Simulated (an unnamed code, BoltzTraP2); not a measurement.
# Band extrema and thermoelectric coefficients of AlAs

Wanted: the gap, valleys, effective masses and constant-relaxation-time transport of AlAs.

Main program and level: unnamed code; DFT LDA, scalar-relativistic, plane waves, PAW.

### Step 1. The starting structure

The structure is hexagonal, space group P6_3mc (No. 186). Conventional cell: a = 4.002 Å, b = 4.002 Å, c = 6.578 Å, α = 90.00°, β = 90.00°, γ = 120.00°. Al has 4 As at 2.45 to 2.46 Å nearest. Nearest to As lie 4 Al at 2.45 to 2.46 Å. Farther neighbours are not listed.

Coordinates:

```cif
data_structure
_symmetry_space_group_name_H-M 'P6_3mc'
_symmetry_Int_Tables_number 186
_cell_length_a 4.0024
_cell_length_b 4.0024
_cell_length_c 6.5778
_cell_angle_alpha 90.000
_cell_angle_beta 90.000
_cell_angle_gamma 120.000
_cell_volume 91.25
loop_
_atom_site_label
_atom_site_type_symbol
_atom_site_symmetry_multiplicity
_atom_site_Wyckoff_symbol
_atom_site_fract_x
_atom_site_fract_y
_atom_site_fract_z
_atom_site_occupancy
Al1 Al 2 b 0.33333 0.66667 0.00068 1
As1 As 2 b 0.33333 0.66667 0.37532 1
```

### Step 2. A first look on a coarse mesh

A cheap first run: it tells metal from semiconductor and sets the mesh and the occupations of what follows.

Input file input.yaml:

```yaml
crystal:
  lattice:
    - [4.002394, 0.0, 0.0]
    - [-2.001197, 3.466175, 0.0]
    - [0.0, 0.0, 6.577805]
  atoms:
    - { symbol: Al, position: [0.333333, 0.666667, 0.000683] }
    - { symbol: Al, position: [0.666667, 0.333333, 0.500683] }
    - { symbol: As, position: [0.333333, 0.666667, 0.375317] }
    - { symbol: As, position: [0.666667, 0.333333, 0.875317] }
kpoints:
  mp_grid: { grid: [6, 6, 4] }
hamiltonian:
  xc: lda
scf:
  occupations: { method: gaussian, width: 0.1 }
output:
  forces: true
  stress: true
  eigenvalues: true
```

The run is started by

```console
dft run input.yaml --threads 2 --pin off --max-ram 5120MiB --backend cpu --events-out ev --progress --plain --runs-dir out
```

Numbers of over 12 decimals in the logs are rounded to 6 here.

The log of the run:

```text
Warning: the atoms were moved onto the symmetric positions of the space group found under crystal.symmetry.tolerance 1.0e-5 (fractional; no operation is sought that the atoms, as they stand in a round, miss by more than twice it, and no atom is moved by as much as it), and the run uses the moved positions. Before a round's move an operation carried an atom to 4.00e-6 Å from where it should land, the largest such dist [...]
Engine: dft, aarch64-unknown-linux-gnu
Pseudopotentials: kind: paw
Pseudopotential: Al, paw, valence charge 3, recommended cutoff 420 eV (normal), Al.paw
Pseudopotential: As, paw, valence charge 15, recommended cutoff 420 eV (normal), As.paw
Functional definition: SPW92
  exchange = slater_x
  correlation = pw_c
Crystal: 4 atoms, lattice volume = 91.254 Å³
Basis set: ecut = 420 eV, 1785 PW (Γ)
Bands: 22, of which v1, the nominal top of the filled ones, is band 18 counted from 1 (17 counted from 0)
Symmetry: 12 space group operations
Space group: P63mc (ITA 186), of the structure as read, at distance tolerance 4.5e-5 Å
k-points: 21 of 144 (time reversal used)
Non-local potential: Al, projectors of the file, l = 0: 2, l = 1: 2, l = 2: 1
Non-local potential: As, projectors of the file, l = 0: 2, l = 1: 2, l = 2: 3, l = 3: 1
PAW form: soft (Blöchl's): semilocal exchange-correlation on the pseudo side does not see the compensation charge
PAW frozen core: Al, regenerated for the run's functional, and the local potential with it (the file was generated under x = pbe(κ = 0.804, μ = 0.219515), c = pbe(β = 0.066725))
PAW frozen core: As, regenerated for the run's functional, and the local potential with it (the file was generated under x = pbe(κ = 0.804, μ = 0.219515), c = pbe(β = 0.066725))
PAW one-centre angular grid: Al, 110 points (default); XC on 64 Gauss nodes
PAW one-centre angular grid: As, 590 points (default); XC on 64 Gauss nodes
Initial density: superposition of atomic densities (neutral atoms: chi_scale 0, normalization atom), corrected by the library's trained network
Initial wavefunctions: pseudopotential atomic-orbital guess
Functional: x = slater, c = lda
SCF iter   1: F=—  HF=-10574.941612 eV  |F-HF|=—  |Δ(HF+E_count)|=         —  Δρ=3.82e-3  dr2=6.34e-3  ethr=1.77e-3  ⟨swp⟩=5.7  Hψ=2153  notcnv=0
preconditioner: auto → Resta (q_TF=auto, 2.337 Å⁻¹)  ε∞=4.5  [insulator: Δε(μ)=1.654 eV  Ē_g=8.332 eV  σ=0.100 eV  W_gap=1.00  n_scr=22 (ndim 8)  ℏωp=15.5 eV  f_vac=0.018  D(μ)=0.00/eV (n_scr^D=0)  ε∞_Penn≈4.5]
SCF iter   2: F=—  HF=-10574.939718 eV  |F-HF|=—  |Δ(HF+E_count)|=   1.89e-3  Δρ=2.19e-3  dr2=2.26e-3  ethr=1.76e-5  ⟨swp⟩=1.3  Hψ=685  notcnv=0
SCF iter   3: F=—  HF=-10574.939483 eV  |F-HF|=—  |Δ(HF+E_count)|=   2.35e-4  Δρ=2.73e-4  dr2=7.85e-5  ethr=6.27e-6  ⟨swp⟩=1.0  Hψ=462  notcnv=0
SCF iter   4: F=—  HF=-10574.939483 eV  |F-HF|=—  |Δ(HF+E_count)|=   2.16e-7  Δρ=6.26e-5  dr2=4.12e-6  ethr=2.18e-7  ⟨swp⟩=2.0  Hψ=583  notcnv=0
SCF iter   5: F=—  HF=-10574.939484 eV  |F-HF|=—  |Δ(HF+E_count)|=   1.40e-6  Δρ=1.39e-5  dr2=2.98e-7  ethr=1.15e-8  ⟨swp⟩=2.1  Hψ=591  notcnv=0
SCF iter   6: F=-10574.939484 eV  HF=-10574.939484 eV  |F-HF|=1.77e-8  |Δ(HF+E_count)|=   1.24e-7  Δρ=2.56e-6  dr2=9.24e-9  ethr=2.78e-10  ⟨swp⟩=4.4  Hψ=1626  notcnv=0
SCF 1 converged in 6 iterations: F = -10574.939484 eV  dr2 = 9.24e-9
  greatest PAW one-centre occupation: 0.999 electrons in one spin orbital (limit 2), on the As atom at site 2 (counted from 0), in its partial waves of l = 2
SCF converged after 6 iterations
Free energy (F): -10574.939484 eV
Harris-Foulkes:  -10574.939484 eV  (|F-HF|=1.77e-8)
Internal energy: -10574.939484 eV  (E = F + TS)
E sigma→0 (E₀):  -10574.939484 eV
Fermi energy:    6.980573 eV
--- Per-component energies (eV) ---
  E_band       = -546.878115
  E_kinetic    = 254.371628
  E_local      = -4258.228797  (includes V_loc(G=0)·N_el)
  E_nonlocal   = -1308.355702
  E_hartree    = 2269.516825
  E_xc         = -236.646044
  E_vxc        = -217.932527  (∫ρ·V_xc dr)
  E_paw        = -4394.895719  (= ΣΔE_a)
  E_vpaw       = 444.237150  (= ΣTr[D̂ρ^β])
  E_aug_tail   = 0.000011  (compensation charges beyond the density's cutoff)
  E_ewald      = -2904.963580
  E_core_change = 4.261893  (= ΣΔE_core)
  E_smearing   = -0.000000  (= −TS)
  E_closure    = -0.000000  (closes the sum)
  Σ components = -10574.939484   (vs F -10574.939484, Δ=0.00e0)
--- Forces (eV/Å), atoms counted from 1 ---
  atom   1  Al     0.00000000    -0.00000000     0.00186152
  atom   2  Al     0.00000000     0.00000000     0.00186152
  atom   3  As    -0.00000000    -0.00000000    -0.00186106
  atom   4  As     0.00000000     0.00000000    -0.00186106
  max |Σ_I F_I| component: 9.26e-7 eV/Å
--- Stress (GPa, compression-positive) ---
       -1.617772       0.000000      -0.000000
        0.000000      -1.617772       0.000000
       -0.000000       0.000000      -1.744741
  P = ⅓ Tr σ = -1.6601 GPa (-16.601 kbar)
--- Band table (eV; the first three rows and the last of 21) ---
  k-point 0: bands = [... 14 lower, 5.1913, 6.0316, 6.1548, 6.1548, 7.8172, 7.9693, 10.1044, 10.1044]
  k-point 1: bands = [... 14 lower, 5.3088, 5.3088, 5.9837, 5.9837, 8.0228, 8.9470, 10.2443, 10.2443]
  k-point 2: bands = [... 14 lower, 5.6204, 5.6204, 5.6204, 5.6204, 8.5840, 8.5840, 10.6831, 10.6831]
  k-point 20: bands = [... 14 lower, 2.7100, 2.7100, 4.8483, 4.8483, 8.7804, 8.7804, 10.6654, 10.6654]
```

Wall time 2.1 s (2 threads of Arm Neoverse V2, shared host); peak memory 0.29 GiB.

The column dr2 measures how far the density is from self-consistency, as an energy; F and HF (Harris–Foulkes) agree once it is small.

Numbers from this step:

- free energy: -10574.9395 eV
- pressure: -1.660 GPa
- energy per atom: -2643.7349 eV
- volume per atom: 22.81 Å³
- VBM k: 0, 0, 0
- CBM k: 0, -0.5, 0
- gap on the ground-state mesh: 1.654 eV
- direct gap on the ground-state mesh: 1.662 eV

The cell starts stretched (-1.7 GPa), and the mesh shows a gap of 1.65 eV.

### Step 3. Relaxation

Band edges move by tens of meV for each per cent of volume, so cell and ions are relaxed before anything is read from the bands.

input.yaml, the sections that differ from step 2:

```yaml
kpoints:
  mp_grid: { grid: [9, 9, 4] }
scf:
  occupations: { method: gaussian, width: 0.02 }
output:
  forces: true
  stress: true
  eigenvalues: true
  write_density: true
  write_potential: true
  elf: true
  volumetric_format: npy
relax:
  adjacent_minimum: "off"
  f_tol: 0.005
  max_steps: 80
  cell: { stress_tol: 0.05 }
# crystal, hamiltonian: as in step 2
```

The log of the run:

```text
[...]
Crystal: 4 atoms, lattice volume = 91.254 Å³
Basis set: ecut = 420 eV, 1785 PW (Γ)
Bands: 22, of which v1, the nominal top of the filled ones, is band 18 counted from 1 (17 counted from 0)
Symmetry: 12 space group operations
[...]
k-points: 36 of 324 (time reversal used)
[...]
SCF iter   1: F=—  HF=-10574.954804 eV  |F-HF|=—  |Δ(HF+E_count)|=         —  Δρ=3.88e-3  dr2=6.77e-3  ethr=1.77e-3  ⟨swp⟩=6.2  Hψ=3928  notcnv=0
[...]
SCF iter   7: F=-10574.952618 eV  HF=-10574.952618 eV  |F-HF|=1.23e-8  |Δ(HF+E_count)|=   1.09e-7  Δρ=2.00e-6  dr2=5.68e-9  ethr=1.53e-10  ⟨swp⟩=7.0  Hψ=4831  notcnv=0
SCF 1 converged in 7 iterations: F = -10574.952618 eV  dr2 = 5.68e-9
[...]
relax step   1: F+E_penalty+E_count = -10574.95261790 eV  Δ(F+E_penalty+E_count) = +0.000e0 eV  max|allowed force component| = 3.880e-3 eV/Å  Δτ_max = 0.0000 Å  P = -1.671 GPa  Ω = 91.254 Å³  (7 SCF iters, dr2 threshold 1.00e-7 eV, accepted)
Crystal: 4 atoms, lattice volume = 89.347 Å³
Basis set: ecut = 420 eV, 1761 PW (Γ)
[...]
iter 1 solved again at ethr=4.46e-6 eV; its pass at ethr=3.10e-3 eV (dr2=1.61e-3 eV) is discarded
[...]
SCF iter   5: F=-10574.964048 eV  HF=-10574.964048 eV  |F-HF|=3.68e-8  |Δ(HF+E_count)|=   9.96e-7  Δρ=1.01e-5  dr2=9.04e-8  ethr=1.11e-9  ⟨swp⟩=6.9  Hψ=4544  notcnv=0
SCF 2 converged in 5 iterations: F = -10574.964048 eV  dr2 = 9.04e-8
[...]
relax step   2: F+E_penalty+E_count = -10574.96404778 eV  Δ(F+E_penalty+E_count) = -1.143e-2 eV  max|allowed force component| = 2.711e-4 eV/Å  Δτ_max = 0.0006 Å  P = -0.155 GPa  Ω = 89.347 Å³  energy of the carried Pulay correction = +3.932e-4 eV  (5 SCF iters, dr2 threshold 4.00e-7 eV, accepted)
Crystal: 4 atoms, lattice volume = 89.156 Å³
[...]
SCF iter   4: F=-10574.964177 eV  HF=-10574.964177 eV  |F-HF|=1.20e-8  |Δ(HF+E_count)|=   1.63e-7  Δρ=7.08e-6  dr2=5.62e-8  ethr=1.75e-10  ⟨swp⟩=8.0  Hψ=5062  notcnv=0
SCF 3 converged in 4 iterations: F = -10574.964177 eV  dr2 = 5.62e-8
  Residual-converged pass: ⟨swp⟩=1.0  Hψ=936  notcnv=0  max |occ|·‖R‖ = 7.0e-9 eV (tolerance 1.0e-8 eV)  dr2=5.62e-8  dr2_onsite=4.69e-9  max |Δocc| = 0.0e0
relax step   3: F+E_penalty+E_count = -10574.96417666 eV  Δ(F+E_penalty+E_count) = -1.289e-4 eV  max|allowed force component| = 2.470e-4 eV/Å  Δτ_max = 0.0001 Å  P = +0.006 GPa  Ω = 89.156 Å³  energy of the carried Pulay correction = +4.331e-4 eV  (4 SCF iters, dr2 threshold 6.31e-8 eV, accepted)
[...]
SCF iter   5: F=-10574.963780 eV  HF=-10574.963780 eV  |F-HF|=0.00e0  |Δ(HF+E_count)|=  3.35e-10  Δρ=1.48e-7  dr2=1.98e-11  ethr=1.00e-12  ⟨swp⟩=4.0  Hψ=3825  notcnv=0
SCF 4 converged in 5 iterations: F = -10574.963780 eV  dr2 = 1.98e-11
relax step   4: F+E_penalty+E_count = -10574.96377956 eV  Δ(F+E_penalty+E_count) = +3.971e-4 eV  max|allowed force component| = 2.435e-4 eV/Å  Δτ_max = 0.0000 Å  P = -0.000 GPa  Ω = 89.156 Å³  stress off target by 7.50e-4 GPa  SCF on the basis re-selected at this cell (its energy is not comparable with the rows above)  (5 SCF iters)
basis re-selected at this cell: Δ(F+E_penalty+E_count) = +3.971e-4 eV, ΔP = -0.006 GPa vs the last step (what re-selecting the basis moved, of the pressure what is left beyond the Pulay correction that the steps carried, after the strain that the cell walked since its last selection, with what the two solves' SCF thresholds leave and, on support functions, any second-order correction that the steps lacked; it is no m [...]
SCF converged after 5 iterations
Free energy (F): -10574.963780 eV
[...]
Internal energy: -10574.963780 eV  (E = F + TS)
E sigma→0 (E₀):  -10574.963780 eV
Fermi energy:    7.252443 eV
[...]
--- Forces (eV/Å), atoms counted from 1 ---
  atom   1  Al     0.00000000    -0.00000000    -0.00024350
  atom   2  Al     0.00000000     0.00000000    -0.00024350
  atom   3  As     0.00000000    -0.00000000     0.00024343
  atom   4  As    -0.00000000     0.00000000     0.00024343
  max |Σ_I F_I| component: 1.30e-7 eV/Å
--- Stress (GPa, compression-positive) ---
        0.000091      -0.000000       0.000000
        0.000000       0.000091       0.000000
        0.000000       0.000000      -0.000750
  P = ⅓ Tr σ = -0.0002 GPa (-0.002 kbar)
--- Band table (eV; the first three rows and the last of 36) ---
  k-point 0: bands = [... 14 lower, 5.4270, 6.2777, 6.4114, 6.4114, 8.1555, 8.4078, 10.3931, 10.3931]
  k-point 1: bands = [... 14 lower, 5.5470, 5.5470, 6.2365, 6.2365, 8.3644, 9.3617, 10.5310, 10.5310]
  k-point 2: bands = [... 14 lower, 5.8652, 5.8652, 5.8652, 5.8652, 8.9393, 8.9393, 10.9724, 10.9724]
  k-point 35: bands = [... 14 lower, 2.8702, 2.8702, 5.0726, 5.0726, 9.0734, 9.0734, 10.9223, 10.9223]
--- Relaxed structure (3 steps of the walk, 3 accepted, 1 SCFs on fresh bases) ---
  F+E_penalty+E_count = -10574.96377956 eV   max|allowed force component| = 2.435e-4 eV/Å   (the final SCF, on the basis selected at the relaxed cell)
  cell:  # Å, volume = 89.1563 Å³
    - [3.971013, 5.806704920121306e-19, 1.134895078319602e-18]
    - [-1.985506, 3.438998, -5.674475391598015e-19]
    - [1.8651632976100495e-18, 0, 6.528580]
  atoms:
    - { symbol: Al, position: [0.333333, 0.666667, 0.00078611] }
    - { symbol: Al, position: [0.666667, 0.333333, 0.500786] }
    - { symbol: As, position: [0.333333, 0.666667, 0.375214] }
    - { symbol: As, position: [0.666667, 0.333333, 0.875214] }
```

The job ended after 15 s (2 threads; peak memory 0.34 GiB; 30 s of CPU time).

Relaxation path:

```
step  energy less that of the first step (eV)  largest force component (eV/Å)  pressure (GPa)  volume (Å³)
   1                                   0.0000                          0.0039           -1.67        91.25
   2                                  -0.0114                          0.0003           -0.16        89.35
   3                                  -0.0116                          0.0002            0.01        89.16
  4*                                  -0.0112                          0.0002            0.00        89.16
```

Relaxation steps marked * repeat the geometry before them on a plane-wave basis chosen anew for their cell, so energy and pressure can jump there.

Forces are held to the 12 operations that the run works with; a distortion that breaks them can't arise in this run.

```
conventional cell, symmetrised  before  after  change
                         a (Å)   4.002  3.971  -0.8 %
                         b (Å)   4.002  3.971  -0.8 %
                         c (Å)   6.578  6.529  -0.7 %
              volume (Å³/atom)   22.81  22.29  -2.3 %
```

This step gave:

- free energy: -10574.9638 eV
- pressure: -1.89e-4 GPa
- energy per atom: -2643.7409 eV
- volume per atom: 22.29 Å³
- CBM k: 0, 0.4444, 0
- gap on the ground-state mesh: 1.682 eV
- direct gap on the ground-state mesh: 1.744 eV

ELF in the ac plane at fractional y = 0.333, with atoms of Al and As within 0.2 Å of it. It is the smooth field of the valence electrons, not physical close to the nuclei.

Ten even steps from '_' (0.04) to '@' (0.91), each cell a mean:
```
##++--==##%%%%##++==++**##%%
##++--==##%%##**--..::++##%%
##==::--**####++::....==####
**--..::++####++--..::==**##
==::__..--******++++++******
--..____::++**##%%%%%%####++
..______..--**%%@@@@@@%%##++
..________::++%%@@@@@@%%**--
....____..::==**######**==--
----::--------::..____..--==
**++++++++**++..________--**
####****##%%##::__..____**%%
%%##**####%%%%==______::##%%
####****##%%%%++::__..==##%%
##********##**++--::::==**##
****++++++++==--::::::--==++
==++++++==--::..______..::--
--======--::..____________..
::------::..________________
..::::::....................
::::::::::::--------------::
==--::::==++****************
**==----**######******######
```
Columns run along a (4.0 Å), rows up along c (6.5 Å). Atoms in or near the plane, at fractional coordinates: Al at (0.67, 0.50), As at (0.67, 0.88).

Valence density in the ac plane at fractional y = 0.333, with atoms of Al and As within 0.2 Å of it. It is the smooth field of the valence electrons, not physical close to the nuclei.

Values in e/Å³, 23 rows by 14 columns, each cell a mean:
```
 0  0  0  0  0  0  0  1  3  4  3  1  1  0
 0  0  0  0  0  0  1  2  8 16 12  4  1  0
 0  0  0  0  0  0  1  4 14 27 20  6  1  0
 0  0  0  0  0  0  1  2  9 17 13  4  1  0
 0  0  0  0  0  0  0  1  3  5  4  1  1  0
 0  0  0  0  0  0  0  0  1  1  1  1  0  0
 0  0  0  0  0  0  0  0  0  1  0  0  0  0
 0  0  0  0  0  0  0  0  0  0  0  0  0  0
 0  0  0  0  0  0  0  0  0  0  0  0  0  0
 0  0  0  0  0  0  0  0  0  0  0  0  0  0
 0  0  0  0  0  0  0  0  0  0  0  0  0  0
 0  0  0  0  0  0  0  0  0  0  0  0  0  0
 0  0  0  0  0  0  0  0  0  0  0  0  0  0
 0  0  0  0  0  0  0  0  0  0  0  0  0  0
 0  0  0  0  0  0  0  0  0  0  0  0  0  0
 0  0  0  0  0  0  0  0  0  0  0  0  0  0
 0  0  0  0  0  0  0  0  0  0  0  0  0  0
 0  0  0  0  0  0  0  0  0  0  0  0  0  0
 0  0  0  0  0  0  0  0  0  0  0  0  0  0
 0  0  0  0  0  0  0  0  0  0  0  0  0  0
 0  0  0  0  0  0  0  0  0  0  0  0  0  0
 0  0  0  0  0  0  0  0  0  0  0  0  0  0
 0  0  0  0  0  0  0  0  1  1  1  0  0  0
```
Columns run along a (4.0 Å), rows up along c (6.5 Å). Atoms in or near the plane, at fractional coordinates: Al at (0.67, 0.50), As at (0.67, 0.88).

Electrostatic potential energy in the ac plane at fractional y = 0.333, with atoms of Al and As within 0.2 Å of it. With pseudopotentials it is smooth inside the atoms' cores, unlike the true potential.

Ten even steps from '_' (-11 eV) to '@' (11 eV), each cell a mean:
```
############++__..==::__--##
%%%%####%%##--..##@@@@--..++
%%%%%%%%%%**::--@@@@@@++__++
%%@@@@@@%%##--..##@@@@--..**
@@@@@@@@@@%%++__..==::__--##
@@@@@@@@@@@@%%==::....--##%%
@@@@@@@@@@@@%%##**++++##%%@@
@@@@@@@@@@@@%%**++==++**##%%
@@@@@@@@@@%%##==..__..--**%%
%%@@@@@@@@##==____..____--**
%%@@@@@@%%##--__::++==__..++
%%%%%%%%%%**--__--**==__..++
%%%%####%%##==____::..__::**
%%##########**::______..++##
%%######%%%%%%**==--==**##%%
%%%%##%%%%%%%%%%######%%%%@@
@@%%%%%%@@@@@@@@@@@@@@@@@@@@
@@@@@@@@@@@@@@@@@@@@@@@@@@@@
@@@@@@@@@@@@@@@@@@@@@@@@@@@@
@@%%%%%%@@@@@@@@@@@@@@@@@@@@
%%%%##%%%%@@@@@@@@@@@@@@@@@@
%%########%%%%%%##****##%%%%
####****##%%##++::....==##%%
```
Columns run along a (4.0 Å; values clipped at the 3rd and 97th percentile), rows up along c (6.5 Å). Atoms in or near the plane, at fractional coordinates: Al at (0.67, 0.50), As at (0.67, 0.88).

### Step 4. Tight relaxation

The runs that follow take small differences, which need a base closer to rest than an ordinary relaxation gives.

Input file input.yaml:

```yaml
crystal:
  lattice:
    - [3.9710127804, 0.0, 0.0]
    - [-1.9855063902, 3.4389979466, 0.0]
    - [0.0, 0.0, 6.528579747]
  atoms:
    - { symbol: Al, position: [0.3333333333, 0.6666666667, 0.0007861102] }
    - { symbol: Al, position: [0.6666666667, 0.3333333333, 0.5007861102] }
    - { symbol: As, position: [0.3333333333, 0.6666666667, 0.3752138898] }
    - { symbol: As, position: [0.6666666667, 0.3333333333, 0.8752138898] }
kpoints:
  mp_grid: { grid: [9, 9, 4] }
hamiltonian:
  xc: lda
scf:
  occupations: { method: fixed }
output:
  forces: true
  stress: true
  eigenvalues: true
relax:
  adjacent_minimum: "off"
  f_tol: 0.001
  max_steps: 60
  cell: { stress_tol: 0.01 }
```

The log of the run:

```text
[...]
Crystal: 4 atoms, lattice volume = 89.156 Å³
Basis set: ecut = 420 eV, 1761 PW (Γ)
Bands: 22, of which v1, the nominal top of the filled ones, is band 18 counted from 1 (17 counted from 0)
Symmetry: 12 space group operations
[...]
k-points: 36 of 324 (time reversal used)
[...]
--- Relaxed structure (1 steps of the walk, 1 accepted, 1 SCFs on fresh bases) ---
[...]
cell:  # Å, volume = 89.1563 Å³
    - [3.971013, 0.0, 0.0]
    - [-1.985506, 3.438998, 0.0]
    - [0.0, 0.0, 6.528579747]
  atoms:
    - { symbol: Al, position: [0.333333, 0.666667, 0.0007861102] }
    - { symbol: Al, position: [0.666667, 0.333333, 0.5007861102] }
    - { symbol: As, position: [0.333333, 0.666667, 0.3752138898] }
    - { symbol: As, position: [0.666667, 0.333333, 0.8752138898] }
[key lines of the parts left out:]
SCF converged after 5 iterations
Free energy (F): -10574.963780 eV
Fermi energy:    6.411394 eV
P = ⅓ Tr σ = -0.0002 GPa (-0.002 kbar)
```

It took 7.2 s on 2 threads; peak memory 0.34 GiB.

Little changed from the start: no atom moved by 0.005 Å and no cell edge by 0.1 %.

(Part 1 of 4 ends here.)

[Launcher and loader lines and one remark on files are left out of these logs.]

[Logs are printed without paths, hosts, clocks, repeated set-up lines and the standing remarks that a program may print on its own settings, such as how far it seeks lower states.]

[Hosts, paths, dates, database ids (printed as entryN), source tags and the programs' standing remarks are cut or masked in the printed files.]
